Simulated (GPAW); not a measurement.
# Optical spectrum of GaN, level by level

How far do the settings move the optical read-outs of GaN?

Program: GPAW 26.7.0. Level of theory: DFT, PBE, plane-wave PAW (GPAW data sets), scalar-relativistic, RPA, optical limit. Results are calculated unless marked as measured.

## Step 1: The starting structure

Symmetry: F-43m, No. 216, cubic system. The conventional cell has a = 4.507 Å, b = 4.507 Å, c = 4.507 Å, α = 90.00°, β = 90.00°, γ = 90.00°. Nearest to Ga lie 4 N at 1.95 Å. N has 4 Ga at 1.95 Å nearest. Farther neighbours and most contacts between anions are not listed.

As a file:

```cif
data_structure
_symmetry_space_group_name_H-M 'P 1'
_symmetry_Int_Tables_number 1
_cell_length_a 3.1869
_cell_length_b 3.1869
_cell_length_c 3.1869
_cell_angle_alpha 60.000
_cell_angle_beta 60.000
_cell_angle_gamma 60.000
_cell_volume 22.89
loop_
_atom_site_label
_atom_site_type_symbol
_atom_site_fract_x
_atom_site_fract_y
_atom_site_fract_z
_atom_site_occupancy
Ga1 Ga 0.00000 0.00000 0.00000 1
N2 N 0.25000 0.25000 0.25000 1
```

## Step 2: Bands for the response

At the fixed density, many empty bands are solved on the mesh of the response, since the spectrum sums over them.

This step: DFT, PBE, plane-wave PAW (GPAW data sets), scalar-relativistic, bands at fixed density (GPAW 26.7.0).

Input file nscf.py:

```python
from ase.dft.bandgap import bandgap
from gpaw import GPAW, FermiDirac

calc = GPAW('gs.gpw').fixed_density(kpts={'size': (16, 16, 16), 'gamma': True}, nbands=26, convergence={'bands': 20},
                                    occupations=FermiDirac(0.001), txt='nscf.txt')
print('gap (eV)', bandgap(calc, output=None)[0])
print('direct gap (eV)', bandgap(calc, direct=True, output=None)[0])
print('top band over the Fermi level (eV)', min(calc.get_eigenvalues(kpt=k)[19] for k in range(len(calc.get_ibz_k_points()))) - calc.get_fermi_level())
calc.write('full.gpw', mode='all')
```

Run with:

```console
OMP_NUM_THREADS=1 python nscf.py
```

Numbers of over 12 decimals in the logs are rounded to 6 here.

The log of the run:

```text
Diagonalizing LCAO Hamiltonian
Converting LCAO to pw mode
convergence criteria:
- Maximum integral of absolute [eigenst]ate change: 4e-08 eV^2 / valence electron
maximum number of iterations: 150

SCF iterations
|iter     |      energy | eigst |  dens |
|iter:   1||             | +3.26 |       |
|iter:   2||             | +1.28 |       |
|iter:   3||             | -1.49 |       |
|iter:   4||             | -3.52 |       |
|iter:   5||             | -5.84 |       |
|iter:   6||             | -7.09 |       |
|iter:   7||             | -8.04c|       |
SCF steps: 7
  __  _  _
 | _ |_)|_||  |
 |__||  | ||/\| - 26.7.0

Versions:
  Python: 3.12.14
  ASE:    3.29.0
  Numpy:  2.5.5
  Scipy:  1.18.1
  Libxc:  7.0.0

Input parameters:
  mode=PW(ecut=550.0),
  convergence={'bands': 20},
  gpts=array([18, 18, 18]),
  kpts=MonkhorstPack(size=(16, 16, 16), gamma=True),
  maxiter=150,
  nbands=26,
  occupations=Occupations(name='fermi-dirac', width=0.001, fixmagmom=False),
  parallel={},
  xc=XC(name='PBE')

--- standard output ---
gap (eV) 1.763549
direct gap (eV) 1.763549
top band over the Fermi level (eV) 32.142831
```

It took 30 s on 1 thread of Arm Neoverse V2, shared host; peak memory 0.19 GiB.

Numbers from this step:

| Item | Value |
| --- | --- |
| gap on the k-mesh | 1.764 eV |
| direct gap on the mesh | 1.764 eV |

## Step 3: Dielectric function, RPA

Transitions between filled and empty bands, summed over the zone, give the optical response, so mesh, band count and broadening shape it.

The induced potential is part of this response.

This step: DFT, PBE, plane-wave PAW (GPAW data sets), scalar-relativistic, RPA, optical limit (GPAW 26.7.0).

Input file df.py:

```python
from gpaw.response.df import DielectricFunction

df = DielectricFunction('full.gpw', frequencies={'type': 'nonlinear', 'domega0': 0.03, 'omega2': 8},
                        ecut=70,
                        eta=0.12,
                        nbands=20,
                        txt='df.txt')
for direction in ['x']:
    df.get_dielectric_function(xc='RPA', direction=direction, filename=f'df_{direction}.csv')
```

Run with:

```console
OMP_NUM_THREADS=1 python df.py
```

The log of the run:

```text
Using integrator: PointIntegrator
NonLinearFrequencyDescriptor(from 0.000 to 54.352 eV, 476 points)
Nonperiodic BCs:  [False False False]
Using integrator: PointIntegrator
NonLinearFrequencyDescriptor(from 0.000 to 54.352 eV, 476 points)
Nonperiodic BCs:  [False False False]

Calculating chi0 body with:
    Ground state adapter containing:
    Number of spins: 1
    Number of kpoints: 4096
    Number of irreducible kpoints: 145
    Number of completely occupied states: 4
    Number of partially occupied states: 4

    Linear response parametrization:
    q_c: [0.0, 0.0, 0.0]
[...]
Calculating chi0 optical extensions with:
    Ground state adapter containing:
    Number of spins: 1
    Number of kpoints: 4096
    Number of irreducible kpoints: 145
    Number of completely occupied states: 4
    Number of partially occupied states: 4

    Linear response parametrization:
    Number of frequency points: 476
    Planewave cutoff: 70.0
    Number of bands: 20
    Number of planewaves: 27
    Broadening (eta): 0.12
Integrating chi0 head and wings.

Symmetries of q_c:
    Direct symmetries (Uq -> q): 24
    Indirect symmetries (TUq -> q): 24
In total 48 allowed symmetries.

145 groups of equivalent kpoints. 96.4599609375% reduction.

Integral kind: spectral function wings
```

Wall time 5 s (1 thread); peak memory 0.21 GiB.

This step gave:

| Item | Value |
| --- | --- |
| electronic dielectric constant ε∞, mean over x, y and z (by symmetry where fewer were run) | 5.649 |
| main peak of Im epsilon, first axis | 7.325 eV |

The Im ε, E ∥ x has structure finer than the step of the table below, so its rows give means over 0.5 eV, whole bins alone (the curve runs from 0 to 14.0 eV). Peaks (eV: height): 6.55: 7.90, 7.32: 8.21, 9.22: 5.85, 11.79: 5.76.

Values under the direct gap are tails of Lorentzian lines. Im ε, E ∥ x against photon energy; means over each step:

```tsv
photon energy (eV)	Im ε, E ∥ x
0.5	0.0225
1.0	0.0573
1.5	0.234
2.0	0.734
2.5	1.26
3.0	1.74
3.5	1.50
4.0	2.18
4.5	2.22
5.0	2.85
5.5	3.74
6.0	5.57
6.5	7.06
7.0	7.25
7.5	7.65
8.0	5.25
8.5	3.62
9.0	4.81
9.5	5.60
10.0	5.03
10.5	4.11
11.0	3.90
11.5	5.01
12.0	5.20
12.5	4.17
13.0	2.99
13.5	2.51
```

## Step 4: Scissors of 2 eV

The gap is opened by hand; the transitions move up and the static response falls.

Edit df.py of step 3 so:

```diff
@@ -6,2 +6,3 @@
                         nbands=20,
+                        eshift=2,
                         txt='df.txt')
```

Run with:

```console
OMP_NUM_THREADS=1 python df.py
```

The log of the run:

```text
Using integrator: PointIntegrator
NonLinearFrequencyDescriptor(from 0.000 to 54.352 eV, 476 points)
Nonperiodic BCs:  [False False False]
Using integrator: PointIntegrator
NonLinearFrequencyDescriptor(from 0.000 to 54.352 eV, 476 points)
Nonperiodic BCs:  [False False False]

Calculating chi0 body with:
    Ground state adapter containing:
    Number of spins: 1
    Number of kpoints: 4096
    Number of irreducible kpoints: 145
    Number of completely occupied states: 4
    Number of partially occupied states: 4

    Linear response parametrization:
    q_c: [0.0, 0.0, 0.0]
[...]
Calculating chi0 optical extensions with:
    Ground state adapter containing:
    Number of spins: 1
    Number of kpoints: 4096
    Number of irreducible kpoints: 145
    Number of completely occupied states: 4
    Number of partially occupied states: 4

    Linear response parametrization:
    Number of frequency points: 476
    Planewave cutoff: 70.0
    Number of bands: 20
    Number of planewaves: 27
    Broadening (eta): 0.12
Integrating chi0 head and wings.

Symmetries of q_c:
    Direct symmetries (Uq -> q): 24
    Indirect symmetries (TUq -> q): 24
In total 48 allowed symmetries.

145 groups of equivalent kpoints. 96.4599609375% reduction.

Integral kind: spectral function wings
```

Elapsed: 5.1 s, on 1 thread; peak memory 0.21 GiB.

Numbers from this step:

* electronic dielectric constant ε∞, mean over x, y and z (by symmetry where fewer were run): 4.576
* main peak of Im epsilon, first axis: 9.466 eV

The Im ε has structure finer than the step of the table below, so its rows give means over 0.5 eV, whole bins alone (the curve runs from 0 to 14.0 eV). Peaks (eV: height): base run 6.55: 7.90, 7.32: 8.21, 9.22: 5.85, 11.79: 5.76; scissors of 2 eV 9.48: 8.23, 11.18: 5.89.

The runs together. Table of Im ε by photon energy; means over each step:

```tsv
photon energy (eV)	base run	scissors of 2 eV
0.5	0.0225	0.00625
1.0	0.0573	0.0130
1.5	0.234	0.0209
2.0	0.734	0.0312
2.5	1.26	0.0465
3.0	1.74	0.0765
3.5	1.50	0.250
4.0	2.18	0.750
4.5	2.22	1.27
5.0	2.85	1.75
5.5	3.74	1.52
6.0	5.57	2.18
6.5	7.06	2.23
7.0	7.25	2.86
7.5	7.65	3.76
8.0	5.25	5.59
8.5	3.62	7.09
9.0	4.81	7.29
9.5	5.60	7.69
10.0	5.03	5.27
10.5	4.11	3.65
11.0	3.90	4.82
11.5	5.01	5.62
12.0	5.20	5.05
12.5	4.17	4.13
13.0	2.99	3.92
13.5	2.51	5.03
```

ε∞ goes from 5.65 to 4.58 and the main peak goes from 7.33 to 9.47 eV, at about the same cost with the bands' step included (this step alone took 5.1 s, against 5 s).

## Step 5: Scissors of 3 eV

Edit df.py of step 4 so:

```diff
@@ -6,3 +6,3 @@
                         nbands=20,
-                        eshift=2,
+                        eshift=3,
                         txt='df.txt')
```

Run with:

```console
OMP_NUM_THREADS=1 python df.py
```

The log of the run:

```text
Using integrator: PointIntegrator
NonLinearFrequencyDescriptor(from 0.000 to 54.352 eV, 476 points)
Nonperiodic BCs:  [False False False]
Using integrator: PointIntegrator
NonLinearFrequencyDescriptor(from 0.000 to 54.352 eV, 476 points)
Nonperiodic BCs:  [False False False]

Calculating chi0 body with:
    Ground state adapter containing:
    Number of spins: 1
    Number of kpoints: 4096
    Number of irreducible kpoints: 145
    Number of completely occupied states: 4
    Number of partially occupied states: 4

    Linear response parametrization:
    q_c: [0.0, 0.0, 0.0]
[...]
Calculating chi0 optical extensions with:
    Ground state adapter containing:
    Number of spins: 1
    Number of kpoints: 4096
    Number of irreducible kpoints: 145
    Number of completely occupied states: 4
    Number of partially occupied states: 4

    Linear response parametrization:
    Number of frequency points: 476
    Planewave cutoff: 70.0
    Number of bands: 20
    Number of planewaves: 27
    Broadening (eta): 0.12
Integrating chi0 head and wings.

Symmetries of q_c:
    Direct symmetries (Uq -> q): 24
    Indirect symmetries (TUq -> q): 24
In total 48 allowed symmetries.

145 groups of equivalent kpoints. 96.4599609375% reduction.

Integral kind: spectral function wings
```

Wall time 5 s (1 thread); peak memory 0.21 GiB.

Read-outs, printed or worked out from the files:

```
electronic dielectric constant ε∞, mean over x, y and z (by symmetry where fewer were run) : 4.229
main peak of Im epsilon, first axis                                                        : 10.46 eV
```

The Im ε has structure finer than the step of the table below, so its rows give means over 0.5 eV, whole bins alone (the curve runs from 0 to 14.0 eV). Peaks (eV: height): base run 6.55: 7.90, 7.32: 8.21, 9.22: 5.85, 11.79: 5.76; scissors of 3 eV 9.55: 7.93, 10.45: 8.24, 12.18: 5.89.

The runs together. Table of Im ε by photon energy; means over each step:

```tsv
photon energy (eV)	base run	scissors of 3 eV
0.5	0.0225	0.00416
1.0	0.0573	0.00854
1.5	0.234	0.0134
2.0	0.734	0.0190
2.5	1.26	0.0261
3.0	1.74	0.0357
3.5	1.50	0.0504
4.0	2.18	0.0800
4.5	2.22	0.253
5.0	2.85	0.752
5.5	3.74	1.27
6.0	5.57	1.75
6.5	7.06	1.52
7.0	7.25	2.19
7.5	7.65	2.23
8.0	5.25	2.87
8.5	3.62	3.76
9.0	4.81	5.59
9.5	5.60	7.10
10.0	5.03	7.30
10.5	4.11	7.69
11.0	3.90	5.29
11.5	5.01	3.66
12.0	5.20	4.83
12.5	4.17	5.63
13.0	2.99	5.06
13.5	2.51	4.13
```

ε∞ goes from 5.65 to 4.23 and the main peak goes from 7.33 to 10.5 eV, at about the same cost with the bands' step included (this step alone took 5 s, against 5 s).

## Step 6: ALDA kernel

The adiabatic LDA kernel adds short-range exchange and correlation to the response; in crystals it binds no excitons.

This step: DFT, PBE, plane-wave PAW (GPAW data sets), scalar-relativistic, linear-response TDDFT with the ALDA kernel, optical limit (GPAW 26.7.0).

Input file df.py:

```python
from gpaw.response.df import DielectricFunction

df = DielectricFunction('full.gpw', frequencies={'type': 'nonlinear', 'domega0': 0.03, 'omega2': 8},
                        ecut=70,
                        eta=0.12,
                        nbands=20,
                        txt='df.txt')
for direction in ['x']:
    df.get_dielectric_function(xc='ALDA', direction=direction, filename=f'df_{direction}.csv')
```

Run with:

```console
OMP_NUM_THREADS=1 python df.py
```

The log of the run:

```text
Using integrator: PointIntegrator
NonLinearFrequencyDescriptor(from 0.000 to 54.352 eV, 476 points)
Nonperiodic BCs:  [False False False]
Using integrator: PointIntegrator
NonLinearFrequencyDescriptor(from 0.000 to 54.352 eV, 476 points)
Nonperiodic BCs:  [False False False]

Calculating chi0 body with:
    Ground state adapter containing:
    Number of spins: 1
    Number of kpoints: 4096
    Number of irreducible kpoints: 145
    Number of completely occupied states: 4
    Number of partially occupied states: 4

    Linear response parametrization:
    q_c: [0.0, 0.0, 0.0]
[...]
Calculating chi0 optical extensions with:
    Ground state adapter containing:
    Number of spins: 1
    Number of kpoints: 4096
    Number of irreducible kpoints: 145
    Number of completely occupied states: 4
    Number of partially occupied states: 4

    Linear response parametrization:
    Number of frequency points: 476
    Planewave cutoff: 70.0
    Number of bands: 20
    Number of planewaves: 27
    Broadening (eta): 0.12
Integrating chi0 head and wings.

Symmetries of q_c:
    Direct symmetries (Uq -> q): 24
    Indirect symmetries (TUq -> q): 24
In total 48 allowed symmetries.

145 groups of equivalent kpoints. 96.4599609375% reduction.

Integral kind: spectral function wings
```

Run time: 5.7 s. Hardware: 1 thread; peak memory 0.4 GiB.

Read-outs, printed or worked out from the files:

- electronic dielectric constant ε∞, mean over x, y and z (by symmetry where fewer were run): 5.896
- main peak of Im epsilon, first axis: 6.524 eV

The Im ε has structure finer than the step of the table below, so its rows give means over 0.5 eV, whole bins alone (the curve runs from 0 to 14.0 eV). Peaks (eV: height): base run 6.55: 7.90, 7.32: 8.21, 9.22: 5.85, 11.79: 5.76; ALDA kernel 6.55: 8.70, 7.27: 8.38, 9.15: 6.23, 11.79: 5.94.

The runs together. Im ε against photon energy; means over each step:

```tsv
photon energy (eV)	base run	ALDA kernel
0.5	0.0225	0.0242
1.0	0.0573	0.0615
1.5	0.234	0.248
2.0	0.734	0.780
2.5	1.26	1.35
3.0	1.74	1.89
3.5	1.50	1.64
4.0	2.18	2.42
4.5	2.22	2.49
5.0	2.85	3.26
5.5	3.74	4.31
6.0	5.57	6.38
6.5	7.06	7.87
7.0	7.25	7.66
7.5	7.65	7.48
8.0	5.25	5.02
8.5	3.62	3.50
9.0	4.81	5.07
9.5	5.60	5.89
10.0	5.03	5.13
10.5	4.11	4.17
11.0	3.90	4.08
11.5	5.01	5.30
12.0	5.20	5.21
12.5	4.17	4.08
13.0	2.99	2.85
13.5	2.51	2.42
```

ε∞ goes from 5.65 to 5.90 and the main peak, at 7.33 eV before, now lies at 6.52 eV (another peak of like height takes the lead), at about the same cost with the bands' step included (this step alone took 5.7 s, against 5 s).

[end of part 1 of 2]

[Machine, clock and banner lines and Python warnings are left out of the logs.]

[Logs are printed without paths, hosts, clocks, repeated set-up lines and the standing remarks that a program may print on its own settings, such as how far it seeks lower states.]

[Hosts, paths, dates, database ids (printed as entryN), source tags and the programs' standing remarks are cut or masked in the printed files.]
